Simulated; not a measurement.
**B_Si-H in Si (Fd-3m), charge 0**

One charge state (0) of a complex in Si (Fd-3m), run in a cell of 64 host atoms with 1 B put on a site of the host and 1 H added.

Program: an electronic-structure code. Level of theory: plane-wave PAW DFT, r2SCAN; relaxation and single points of a defect supercell. Results are calculated unless marked as measured.

## (1) Set-up

The cell holds 65 atoms: 63 Si, 1 B and 1 H. Cell: a = 10.888 Å, b = 10.888 Å, c = 10.888 Å, α = 90.0°, β = 90.0°, γ = 90.0°. It derives from Si (space group Fd-3m). Nearest the centre at fractional (0.500, 0.500, 0.500): B57 at 0.00 Å, H65 at 1.18 Å, Si38 at 2.36 Å, Si16 at 2.36 Å, Si61 at 2.36 Å, Si23 at 2.36 Å, Si28 at 3.85 Å, Si42 at 3.85 Å.

Known beforehand: the electronic dielectric constant, 13.23, and the static one, 13.23, computed on the host (DFPT, PBEsol, on the LDA cell), and a cell off the functional's own equilibrium shifts the ionic part.

The cell's shortest repeat is 10.9 Å.

The total moment is held at 2 μB.

## (2) Geometry, r2SCAN

Each atom starts 0.05 Å or so off its site in a random direction: a symmetric start keeps its symmetry, and would miss off-centre moves and Jahn–Teller distortions. Forces are taken at the zone centre alone. The moment is locked at 2 μB to get this spin state; other moments, where tried, are runs of their own.

Contents of q0_M2.relax_smeared/input.yaml:

```yaml
crystal:
  lattice:
    - [10.88849286, 0.0, 0.0]
    - [0.0, 10.88849286, 0.0]
    - [0.0, 0.0, 10.88849286]
  atoms:
    - { symbol: Si, position: [0.0, 0.0, 0.0] }
    - { symbol: Si, position: [0.0, 0.25, 0.25] }
    - { symbol: Si, position: [0.25, 0.0, 0.25] }
    - { symbol: Si, position: [0.25, 0.25, 0.0] }
    - { symbol: Si, position: [0.125, 0.125, 0.125] }
    - { symbol: Si, position: [0.125, 0.375, 0.375] }
    - { symbol: Si, position: [0.375, 0.125, 0.375] }
    - { symbol: Si, position: [0.375, 0.375, 0.125] }
    - { symbol: Si, position: [0.0, 0.0, 0.5] }
    - { symbol: Si, position: [0.0, 0.25, 0.75] }
    - { symbol: Si, position: [0.25, 0.0, 0.75] }
    - { symbol: Si, position: [0.25, 0.25, 0.5] }
    - { symbol: Si, position: [0.125, 0.125, 0.625] }
    - { symbol: Si, position: [0.125, 0.375, 0.875] }
    - { symbol: Si, position: [0.375, 0.125, 0.875] }
    - { symbol: Si, position: [0.375, 0.375, 0.625] }
    - { symbol: Si, position: [0.0, 0.5, 0.0] }
    - { symbol: Si, position: [0.0, 0.75, 0.25] }
    - { symbol: Si, position: [0.25, 0.5, 0.25] }
    - { symbol: Si, position: [0.25, 0.75, 0.0] }
    - { symbol: Si, position: [0.125, 0.625, 0.125] }
    - { symbol: Si, position: [0.125, 0.875, 0.375] }
    - { symbol: Si, position: [0.375, 0.625, 0.375] }
    - { symbol: Si, position: [0.375, 0.875, 0.125] }
    - { symbol: Si, position: [0.0, 0.5, 0.5] }
    - { symbol: Si, position: [0.0, 0.75, 0.75] }
    - { symbol: Si, position: [0.25, 0.5, 0.75] }
    - { symbol: Si, position: [0.25, 0.75, 0.5] }
    - { symbol: Si, position: [0.125, 0.625, 0.625] }
    - { symbol: Si, position: [0.125, 0.875, 0.875] }
    - { symbol: Si, position: [0.375, 0.625, 0.875] }
    - { symbol: Si, position: [0.375, 0.875, 0.625] }
    - { symbol: Si, position: [0.5, 0.0, 0.0] }
    - { symbol: Si, position: [0.5, 0.25, 0.25] }
    - { symbol: Si, position: [0.75, 0.0, 0.25] }
    - { symbol: Si, position: [0.75, 0.25, 0.0] }
    - { symbol: Si, position: [0.625, 0.125, 0.125] }
    - { symbol: Si, position: [0.625, 0.375, 0.375] }
    - { symbol: Si, position: [0.875, 0.125, 0.375] }
    - { symbol: Si, position: [0.875, 0.375, 0.125] }
    - { symbol: Si, position: [0.5, 0.0, 0.5] }
    - { symbol: Si, position: [0.5, 0.25, 0.75] }
    - { symbol: Si, position: [0.75, 0.0, 0.75] }
    - { symbol: Si, position: [0.75, 0.25, 0.5] }
    - { symbol: Si, position: [0.625, 0.125, 0.625] }
    - { symbol: Si, position: [0.625, 0.375, 0.875] }
    - { symbol: Si, position: [0.875, 0.125, 0.875] }
    - { symbol: Si, position: [0.875, 0.375, 0.625] }
    - { symbol: Si, position: [0.5, 0.5, 0.0] }
    - { symbol: Si, position: [0.5, 0.75, 0.25] }
    - { symbol: Si, position: [0.75, 0.5, 0.25] }
    - { symbol: Si, position: [0.75, 0.75, 0.0] }
    - { symbol: Si, position: [0.625, 0.625, 0.125] }
    - { symbol: Si, position: [0.625, 0.875, 0.375] }
    - { symbol: Si, position: [0.875, 0.625, 0.375] }
    - { symbol: Si, position: [0.875, 0.875, 0.125] }
    - { symbol: B, position: [0.5, 0.5, 0.5] }
    - { symbol: Si, position: [0.5, 0.75, 0.75] }
    - { symbol: Si, position: [0.75, 0.5, 0.75] }
    - { symbol: Si, position: [0.75, 0.75, 0.5] }
    - { symbol: Si, position: [0.625, 0.625, 0.625] }
    - { symbol: Si, position: [0.625, 0.875, 0.875] }
    - { symbol: Si, position: [0.875, 0.625, 0.875] }
    - { symbol: Si, position: [0.875, 0.875, 0.625] }
    - { symbol: H, position: [0.4375, 0.4375, 0.5625] }
  host:
    repeats: [2, 2, 2]
    atoms:
      - { symbol: Si, position: [0.0, 0.0, 0.0] }
      - { symbol: Si, position: [0.0, 0.5, 0.5] }
      # ... 6 more atoms of the perfect host
basis:
  ecutwfc: 500
  xc_grid: 2
hamiltonian:
  xc: r2scan
kpoints:
  mp_grid: { grid: [1, 1, 1] }
magnetization:
  spin_polarized: true
  initial_magnetization: 2
  spin_locking: { lock_magnetization: hard }
scf:
  occupations: { method: fermi_dirac, width: 0.01 }
  max_iter: 100
output:
  forces: true
  charged_corrections:
    epsilon: 13.23
    static_epsilon: 13.23
    defect_position: [0.5, 0.5, 0.5]
relax:
  f_tol: 0.01
  max_steps: 80
  random_displacement: { amplitude: 0.05, seed: 1883 }
checkpoint:
  write: "../q0_M2.relax_smeared.run"
  compress: false
  write_wavefunctions: true
  write_every: 100000
```

Started as:

```console
dft run input.yaml --threads 4 --pin off --max-ram 8478MiB --backend cpu --events-out ev --progress --plain --runs-dir out
```

Numbers of over 12 decimals in the logs are rounded to 6 here.

The program printed:

```text
[... repeated set-up lines and file paths are left out, and long positions are rounded to six places ...]
Warning: This run holds its total moment fixed (magnetization.spin_locking.lock_magnetization: hard) and mixes its density by anderson or broyden (scf.mixing.algorithm, typed or taken by auto). [...]
Engine: dft, x86_64-unknown-linux-gnu
Pseudopotentials: kind: paw
Pseudopotential: Si, paw, valence charge 4, recommended cutoff 500 eV (meta_gga), Si.paw
Pseudopotential: B, paw, valence charge 3, recommended cutoff 500 eV (meta_gga), B.paw
Pseudopotential: H, paw, valence charge 1, recommended cutoff 500 eV (meta_gga), H.paw
Functional definition: r2SCAN
  parameter k0 = 0.174
  parameter k1 = 0.065
  parameter a1 = 4.9479
  exchange = r2scan_x(k0 = k0, k1 = k1, a1 = a1)
  correlation = r2scan_c
Crystal: 65 atoms, lattice volume = 1290.932 Å³
Basis set: ecut = 500 eV, 32795 PW (Γ), exchange–correlation on 160×160×160 points (8 copies of the dense FFT grid, shifted against one another)
Bands: 194, of which v1, the nominal top of the filled ones, is band 128 counted from 1 (127 counted from 0)
Symmetry: 1 space group operations
k-points: 1
Non-local potential: Si, projectors of the file, l = 0: 2, l = 1: 2, l = 2: 2
Non-local potential: B, projectors of the file, l = 0: 2, l = 1: 2, l = 2: 1
Non-local potential: H, projectors of the file, l = 0: 2, l = 1: 1
PAW form: soft (Blöchl's): semilocal exchange-correlation on the pseudo side does not see the compensation charge
PAW frozen core: Si, regenerated for the run's functional (the file was generated under x = pbe(κ = 0.804, μ = 0.219515), c = pbe(β = 0.066725))
PAW frozen core: B, regenerated for the run's functional (the file was generated under x = pbe(κ = 0.804, μ = 0.219515), c = pbe(β = 0.066725))
PAW one-centre angular grid: Si, 302 points (default); XC on 160 Gauss nodes
PAW one-centre angular grid: B, 302 points (default); XC on 160 Gauss nodes
PAW one-centre angular grid: H, 302 points (default); XC on 160 Gauss nodes
Initial density: superposition of atomic densities (chi_scale 0.1, normalization cell)
Starting moments: Σ|m| = 2 μB on 65 of 65 sites
Initial wavefunctions: pseudopotential atomic-orbital guess
Functional: x = r2scan, c = r2scan; τ floored in thin density (d = 2e-4 eV/Å³)
SCF iter   1: F=—  HF=-40421.176449 eV  |F-HF|=—  |Δ(HF+E_count)|=         —  Δρ=2.44e-2 (↑2.44e-2 ↓2.42e-2)  dr2=2.72e1  dr2_τ=1.60e-1  dr2_m=7.71e-3  M=2.000 μB ∫|m|=2.000 μB  β_m=1.20  ethr=3.10e-3  ⟨swp⟩=6.0  Hψ=1800  notcnv=0  defer=59
preconditioner: auto → Resta (q_TF=auto, 2.083 Å⁻¹)  ε∞=4.7  [insulator: Δε(μ)=0.069 eV  Ē_g=8.634 eV  σ=0.010 eV  W_gap=0.94  n_scr=202 (ndim 8)  ℏωp=16.5 eV  f_vac=0.000  D(μ)=12.37/eV (n_scr^D=56)  ε∞_Penn≈4.7]
spin=Collinear: Resta preconditioning applied to the charge; magnetization (m = ρ↑ − ρ↓) channel mixes plain (no charge-response kernel on spin).
SCF iter   2: F=—  HF=-40420.649379 eV  |F-HF|=—  |Δ(HF+E_count)|=   5.27e-1  Δρ=1.84e-2 (↑1.84e-2 ↓1.83e-2)  dr2=1.54e1  dr2_τ=1.44e-2  dr2_m=4.62e-4  M=2.000 μB ∫|m|=2.134 μB  β_m=1.20  ethr=3.10e-3  ⟨swp⟩=2.0  Hψ=461  notcnv=0  defer=104  κ⁻¹=1.0e0(r=1)
SCF iter   3: F=—  HF=-40421.377535 eV  |F-HF|=—  |Δ(HF+E_count)|=   7.28e-1  Δρ=3.40e-3 (↑3.30e-3 ↓3.40e-3)  dr2=8.06e-1  dr2_τ=1.57e-3  dr2_m=1.68e-3  M=2.000 μB ∫|m|=2.398 μB  β_m=1.20  ethr=3.10e-3  ⟨swp⟩=2.0  Hψ=556  notcnv=0  defer=104  κ⁻¹=1.5e-2(r=2)
SCF iter   4: F=—  HF=-40421.400389 eV  |F-HF|=—  |Δ(HF+E_count)|=   2.29e-2  Δρ=1.57e-3 (↑1.57e-3 ↓1.53e-3)  dr2=1.54e-1  dr2_τ=4.92e-4  dr2_m=1.08e-4  M=2.000 μB ∫|m|=2.249 μB  β_m=1.20  ethr=3.15e-4  ⟨swp⟩=2.0  Hψ=465  notcnv=0  defer=110  κ⁻¹=5.8e-3(r=3)
SCF iter   5: F=—  HF=-40421.417489 eV  |F-HF|=—  |Δ(HF+E_count)|=   1.71e-2  Δρ=8.24e-4 (↑8.24e-4 ↓8.14e-4)  dr2=3.06e-2  dr2_τ=1.30e-4  dr2_m=4.71e-5  M=2.000 μB ∫|m|=2.199 μB  β_m=1.20  ethr=6.02e-5  ⟨swp⟩=2.5  Hψ=557  notcnv=0  defer=110  κ⁻¹=3.7e-4(r=4)
SCF iter   6: F=—  HF=-40421.429341 eV  |F-HF|=—  |Δ(HF+E_count)|=   1.19e-2  Δρ=3.50e-4 (↑3.47e-4 ↓3.50e-4)  dr2=4.71e-3  dr2_τ=1.85e-5  dr2_m=3.61e-5  M=2.000 μB ∫|m|=2.238 μB  β_m=1.20  ethr=1.20e-5  ⟨swp⟩=2.5  Hψ=557  notcnv=0  defer=110  κ⁻¹=1.0e-4(r=5)
SCF iter   7: F=—  HF=-40421.432554 eV  |F-HF|=—  |Δ(HF+E_count)|=   3.21e-3  Δρ=1.39e-4 (↑1.39e-4 ↓1.33e-4)  dr2=1.03e-3  dr2_τ=2.57e-6  dr2_m=5.25e-6  M=2.000 μB ∫|m|=2.220 μB  β_m=1.20  ethr=1.84e-6  ⟨swp⟩=2.0  Hψ=556  notcnv=0  defer=110  κ⁻¹=2.7e-5(r=6)
SCF iter   8: F=—  HF=-40421.432759 eV  |F-HF|=—  |Δ(HF+E_count)|=   2.05e-4  Δρ=5.22e-5 (↑4.16e-5 ↓5.22e-5)  dr2=9.13e-5  dr2_τ=4.88e-7  dr2_m=4.42e-6  M=2.000 μB ∫|m|=2.207 μB  β_m=1.20  ethr=4.01e-7  ⟨swp⟩=2.0  Hψ=644  notcnv=0  defer=110  κ⁻¹=4.3e-6(r=7)
SCF iter   9: F=—  HF=-40421.432769 eV  |F-HF|=—  |Δ(HF+E_count)|=   9.68e-6  Δρ=2.21e-5 (↑2.17e-5 ↓2.21e-5)  dr2=2.50e-5  dr2_τ=1.17e-7  dr2_m=5.05e-7  M=2.000 μB ∫|m|=2.213 μB  β_m=1.20  ethr=3.57e-8  ⟨swp⟩=2.0  Hψ=534  notcnv=0  defer=110  κ⁻¹=1.2e-6(r=8)
SCF iter  10: F=—  HF=-40421.432769 eV  |F-HF|=—  |Δ(HF+E_count)|=   9.91e-8  Δρ=9.61e-6 (↑9.59e-6 ↓9.61e-6)  dr2=2.42e-6  dr2_τ=1.88e-8  dr2_m=3.31e-7  M=2.000 μB ∫|m|=2.216 μB  β_m=1.20  ethr=9.77e-10  ⟨swp⟩=3.0  Hψ=1326  notcnv=0  κ⁻¹=4.1e-7(r=8)
SCF iter  11: F=—  HF=-40421.432767 eV  |F-HF|=—  |Δ(HF+E_count)|=   2.02e-6  Δρ=5.13e-6 (↑4.88e-6 ↓5.13e-6)  dr2=1.00e-6  dr2_τ=4.00e-9  dr2_m=3.27e-8  M=2.000 μB ∫|m|=2.215 μB  β_m=1.20  ethr=9.44e-10  ⟨swp⟩=4.0  Hψ=1103  notcnv=0  κ⁻¹=1.1e-6(r=8)
SCF iter  12: F=-40421.432767 eV  HF=-40421.432767 eV  |F-HF|=1.26e-7  |Δ(HF+E_count)|=   2.32e-7  Δρ=3.26e-6 (↑3.14e-6 ↓3.26e-6)  dr2=4.70e-7  dr2_τ=1.71e-9  dr2_m=6.22e-9  M=2.000 μB ∫|m|=2.215 μB  ethr=3.92e-10  ⟨swp⟩=3.5  Hψ=909  notcnv=0
SCF 1 converged in 12 iterations: F = -40421.432767 eV  dr2 = 4.70e-7
  greatest PAW one-centre occupation: 0.668 electrons in one spin orbital (limit 2), on the Si atom at site 15 (counted from 0), in its partial waves of l = 0
relax step   1: F+E_penalty+E_count = -40421.43276671 eV  Δ(F+E_penalty+E_count) = +0.000e0 eV  max|allowed force component| = 6.888e0 eV/Å  Δτ_max = 0.0000 Å  (12 SCF iters, dr2 threshold 2.50e-6 eV, accepted)
[... the SCF cycles and remarks between the steps are left out from here to the last step ...]
relax step   2: F+E_penalty+E_count = -40424.53569664 eV  Δ(F+E_penalty+E_count) = -3.103e0 eV  max|allowed force component| = 3.360e0 eV/Å  Δτ_max = 0.1922 Å  (8 SCF iters, dr2 threshold 1.00e-4 eV, accepted)
[...]
relax step   6: F+E_penalty+E_count = -40425.55738513 eV  Δ(F+E_penalty+E_count) = -4.372e-2 eV  max|allowed force component| = 1.376e-1 eV/Å  Δτ_max = 0.0719 Å  (7 SCF iters, dr2 threshold 4.02e-5 eV, accepted)
relax step   7: F+E_penalty+E_count = -40425.55708632 eV  Δ(F+E_penalty+E_count) = +2.988e-4 eV  max|allowed force component| = 1.604e-1 eV/Å  Δτ_max = 0.0469 Å  (10 SCF iters, dr2 threshold 1.59e-6 eV, rejected (line search))
relax step   8: F+E_penalty+E_count = -40425.56571001 eV  Δ(F+E_penalty+E_count) = -8.325e-3 eV  max|allowed force component| = 5.114e-2 eV/Å  Δτ_max = 0.0228 Å  (10 SCF iters, accepted)
relax step   9: F+E_penalty+E_count = -40425.56691092 eV  Δ(F+E_penalty+E_count) = -1.201e-3 eV  max|allowed force component| = 1.782e-2 eV/Å  Δτ_max = 0.0218 Å  (9 SCF iters, dr2 threshold 2.20e-7 eV, accepted)
relax step  10: F+E_penalty+E_count = -40425.56699287 eV  Δ(F+E_penalty+E_count) = -8.196e-5 eV  max|allowed force component| = 6.443e-3 eV/Å  Δτ_max = 0.0042 Å  (8 SCF iters, accepted)
relax step  11: F+E_penalty+E_count = -40425.56703844 eV  Δ(F+E_penalty+E_count) = -4.557e-5 eV  max|allowed force component| = 3.155e-3 eV/Å  Δτ_max = 0.0014 Å  (6 SCF iters, accepted)
SCF iter   1: F=—  HF=-40425.567042 eV  |F-HF|=—  |Δ(HF+E_count)|=         —  Δρ=1.07e-5 (↑9.46e-6 ↓1.07e-5)  dr2=3.74e-6  dr2_τ=1.04e-7  dr2_m=2.59e-8  M=2.000 μB ∫|m|=2.251 μB  β_m=1.20  ethr=1.04e-8  ⟨swp⟩=4.5  Hψ=893  notcnv=0  defer=114
SCF iter   2: F=—  HF=-40425.567042 eV  |F-HF|=—  |Δ(HF+E_count)|=   4.72e-7  Δρ=7.49e-6 (↑7.26e-6 ↓7.49e-6)  dr2=1.89e-6  dr2_τ=4.93e-9  dr2_m=1.42e-9  M=2.000 μB ∫|m|=2.251 μB  β_m=1.20  ethr=1.46e-9  ⟨swp⟩=2.0  Hψ=672  notcnv=0  defer=114  κ⁻¹=1.0e0(r=1)
SCF iter   3: F=—  HF=-40425.567042 eV  |F-HF|=—  |Δ(HF+E_count)|=   2.82e-8  Δρ=2.51e-6 (↑2.51e-6 ↓2.33e-6)  dr2=2.10e-7  dr2_τ=5.47e-10  dr2_m=1.30e-9  M=2.000 μB ∫|m|=2.251 μB  β_m=1.20  ethr=7.37e-10  ⟨swp⟩=2.0  Hψ=521  notcnv=0  defer=114  κ⁻¹=5.6e-2(r=2)
SCF iter   4: F=-40425.567042 eV  HF=-40425.567042 eV  |F-HF|=1.04e-8  |Δ(HF+E_count)|=   2.10e-8  Δρ=1.02e-6 (↑1.02e-6 ↓9.81e-7)  dr2=5.07e-8  dr2_τ=4.49e-11  dr2_m=1.59e-10  M=2.000 μB ∫|m|=2.251 μB  ethr=3.91e-11  ⟨swp⟩=4.5  Hψ=982  notcnv=0
SCF 12 converged in 4 iterations: F = -40425.567042 eV  dr2 = 5.07e-8
relax step  12: F+E_penalty+E_count = -40425.56704232 eV  Δ(F+E_penalty+E_count) = -3.877e-6 eV  max|allowed force component| = 2.089e-3 eV/Å  Δτ_max = 0.0013 Å  (4 SCF iters, accepted)
NSCF: frozen V_eff on 1 k-points
the band table was solved once a step of the walk had ended and its energy, with any forces and stress, was formed, with the checks that follow a solve (2179 applications of the Hamiltonian). They found nothing against the state; [...]
iter 1 solved again at ethr=1.99e-11 eV; its pass at ethr=3.10e-3 eV (dr2=5.09e-8 eV) is discarded
SCF iter   1: F=—  HF=-40425.567042 eV  |F-HF|=—  |Δ(HF+E_count)|=         —  Δρ=1.02e-6 (↑1.02e-6 ↓9.82e-7)  dr2=5.09e-8  dr2_τ=4.47e-11  dr2_m=1.59e-10  M=2.000 μB ∫|m|=2.251 μB  β_m=1.20  ethr=1.99e-11  ⟨swp⟩=1.0  Hψ=1084  notcnv=0
SCF iter   2: F=-40425.567042 eV  HF=-40425.567042 eV  |F-HF|=1.07e-9  |Δ(HF+E_count)|=  3.35e-10  Δρ=7.35e-7 (↑7.35e-7 ↓7.26e-7)  dr2=2.39e-8  dr2_τ=1.89e-11  dr2_m=2.37e-11  M=2.000 μB ∫|m|=2.251 μB  ethr=1.99e-11  ⟨swp⟩=3.5  Hψ=829  notcnv=0
SCF 13 converged in 2 iterations: F = -40425.567042 eV  dr2 = 2.39e-8
NSCF: frozen V_eff on 1 k-points
the band table was solved once a step of the walk had ended and its energy, with any forces and stress, was formed, with the checks that follow a solve (1521 applications of the Hamiltonian). They found nothing against the state; [...]
SCF converged after 2 iterations
Stability not checked: this state was not tested for a lower state beside it, because the mixer in use, unlike msr1, does not test its closes by its own steps (another_mixer; see scf.mixing.algorithm and scf.lower_state_search)
Magnetization: 2.0000 μB (129.0000 up, 127.0000 down)
Absolute magnetization: 2.2575 μB (∫|ρ↑−ρ↓|, with the PAW one-centre terms)
Spin contamination: 0.0065 ħ² per cell (⟨S²⟩ above its minimum at these occupations)
Per-site moments (μB) at R_I (Å): [(0.00923124, 0.969997), (0.00899424, 0.971419), (0.00920103, 0.971720), [... 62 left out ...]
Free energy (F): -40425.567042 eV
Harris-Foulkes:  -40425.567042 eV  (|F-HF|=1.07e-9)
Internal energy: -40425.566819 eV  (E = F + TS)
E sigma→0 (E₀):  -40425.566931 eV
Entropy (-TS):   -0.000223 eV (-0.003 meV/atom)
Fermi energy:    6.308520 (↑ 6.678815, ↓ 6.081492) eV
--- Per-component energies (eV) ---
  E_band       = 201.435789
  E_kinetic    = 2618.111777
  E_local      = -1780.865509  (includes V_loc(G=0)·N_el)
  E_nonlocal   = 1583.594514
  E_hartree    = 501.751391
  E_xc         = -3283.313511
  E_vxc        = -3185.064448  (∫ρ·V_xc dr)
  E_paw        = -32811.545346  (= ΣΔE_a)
  E_vpaw       = -162.806575  (= ΣTr[D̂ρ^β])
  E_aug_tail   = -0.000191  (compensation charges beyond the density's cutoff)
  E_vtau       = 124.963800  (kinetic-family band-sum trace: ∫τ·v_τ [+ j·A + Jᵃ·Aᵃ] dr)
  E_ewald      = -7248.466225
  E_core_change = -4.833720  (= ΣΔE_core)
  E_smearing   = -0.000223  (= −TS)
  E_closure    = 0.000000  (closes the sum)
  Σ components = -40425.567042   (vs F -40425.567042, Δ=0.00e0)
--- Forces (eV/Å), atoms counted from 1 ---
  atom   1  Si    -0.00005073    -0.00008493     0.00013121
  atom   2  Si     0.00003686    -0.00025507     0.00007470
  [... 13 atoms left out ...]
  atom  16  Si    -0.00129000    -0.00018934     0.00063372
  [... 2 atoms left out ...]
  atom  19  Si     0.00003126     0.00000720     0.00008576
  [... 3 atoms left out ...]
  atom  23  Si    -0.00116515    -0.00015954     0.00040174
  [... 4 atoms left out ...]
  atom  28  Si    -0.00011629     0.00001093     0.00006730
  [... 9 atoms left out ...]
  atom  38  Si    -0.00007343    -0.00085336    -0.00001631
  [... 3 atoms left out ...]
  atom  42  Si     0.00004879    -0.00042602     0.00032037
  [... 1 atom left out ...]
  atom  44  Si    -0.00003058    -0.00012123     0.00021424
  [... 12 atoms left out ...]
  atom  57  B      0.00040633     0.00157156    -0.00114810
  [... 3 atoms left out ...]
  atom  61  Si    -0.00038137    -0.00005228     0.00092821
  [... 3 atoms left out ...]
  atom  65  H      0.00205367    -0.00042497    -0.00037935
  max |Σ_I F_I| component: 2.77e-3 eV/Å
--- Band table (eV) ---
  k-point 0 ↑: bands = ["-6.4590", "-5.4158", "-5.3389", "-5.3152", [... 186 left out ...] "11.0997", "11.1037", "11.1145", "11.1392"]
  k-point 0 ↓: bands = ["-6.4171", "-5.3378", "-5.2849", "-5.2845", [... 186 left out ...] "11.1363", "11.1365", "11.1414", "11.1601"]
--- Relaxed structure (12 steps of the walk, 11 accepted, 0 SCFs on fresh bases) ---
  F+E_penalty+E_count = -40425.56704232 eV   max|allowed force component| = 2.089e-3 eV/Å
  atoms:
    - { symbol: Si, position: [-0.000242, 4.5052172551290693e-7, 0.000403] }
    - { symbol: Si, position: [-0.000562, 0.250649, 0.251278] }
    [... 13 atoms left out ...]
    - { symbol: Si, position: [0.356460, 0.355896, 0.643700] }
    [... 2 atoms left out ...]
    - { symbol: Si, position: [0.255210, 0.501675, 0.254949] }
    [... 3 atoms left out ...]
    - { symbol: Si, position: [0.391654, 0.616188, 0.382696] }
    [... 4 atoms left out ...]
    - { symbol: Si, position: [0.255074, 0.745663, 0.498702] }
    [... 9 atoms left out ...]
    - { symbol: Si, position: [0.617166, 0.390684, 0.382990] }
    [... 3 atoms left out ...]
    - { symbol: Si, position: [0.500332, 0.245712, 0.754593] }
    [... 1 atom left out ...]
    - { symbol: Si, position: [0.745189, 0.255724, 0.498943] }
    [... 12 atoms left out ...]
    - { symbol: B, position: [0.516557, 0.517275, 0.483584] }
    [... 3 atoms left out ...]
    - { symbol: Si, position: [0.617434, 0.616163, 0.608519] }
    [... 3 atoms left out ...]
    - { symbol: H, position: [0.447600, 0.447076, 0.552378] }
```

Wall time 2.1 min (4 threads of Intel Xeon 6975P-C (Granite Rapids), shared host); peak memory 2.6 GiB; 8.2 min of CPU time.

Relaxation path:

| step | energy less that of the first step (eV) | largest force component (eV/Å) |
| --- | --- | --- |
| 1 | 0.0000 | 6.8882 |
| 2 | -3.1029 | 3.3604 |
| 3 | -3.8795 | 1.3115 |
| 4 | -4.0361 | 0.5546 |
| 5 | -4.0809 | 0.4743 |
| 6 | -4.1246 | 0.1376 |
| 7 | -4.1243 | 0.1604 |
| 8 | -4.1329 | 0.0511 |
| 9 | -4.1341 | 0.0178 |
| 10 | -4.1342 | 0.0064 |
| 11 | -4.1343 | 0.0032 |
| 12 | -4.1343 | 0.0021 |

Relaxation step 7 was tried and not accepted.

The atoms that moved most (Å, from the sites as typed, ahead of the random displacement, the mean shift of all atoms taken out):

| atom | dx | dy | dz | length |
| --- | --- | --- | --- | --- |
| Si16 | -0.201 | -0.204 | 0.201 | 0.350 |
| B57 | 0.181 | 0.192 | -0.181 | 0.320 |
| Si61 | -0.082 | -0.092 | -0.182 | 0.220 |
| Si23 | 0.182 | -0.092 | 0.081 | 0.220 |
| Si38 | -0.085 | 0.175 | 0.085 | 0.212 |
| H65 | 0.111 | 0.108 | -0.113 | 0.191 |
| Si34 | 0.014 | 0.066 | 0.052 | 0.085 |
| Si44 | -0.052 | 0.066 | -0.014 | 0.085 |

The largest force component ends at 0.0021 eV/Å, within the tolerance of 0.01 eV/Å. The energy fell by 4.13 eV, counted from the randomly displaced start.

The atoms nearest to the centre after the run:

| atom | distance (Å) |
| --- | --- |
| B57 | 0.316 |
| H65 | 0.991 |
| Si23 | 2.150 |
| Si61 | 2.152 |
| Si38 | 2.160 |
| Si16 | 2.712 |
| Si34 | 3.767 |
| Si44 | 3.769 |
| Si19 | 3.771 |
| Si59 | 3.774 |
| Si28 | 3.777 |
| Si58 | 3.779 |
| Si51 | 3.819 |
| Si50 | 3.823 |
| Si60 | 3.824 |

Neighbours of the added atoms: H65: B57 1.31, Si16 1.72, Si23 2.68 Å.

[end of part 1 of 2]

[Logs are printed without paths, hosts, clocks, repeated set-up lines and the standing remarks that a program may print on its own settings, such as how far it seeks lower states.]

[Hosts, paths, dates, database ids (printed as entryN), source tags and the programs' standing remarks are cut or masked in the printed files.]

[A defect's name tells the site on which it was built; relaxed atoms can leave that site.]

[For some hosts the program warned that the k-mesh of the response run may be too coarse for force constants and the static dielectric constant; such warnings are not shown here.]
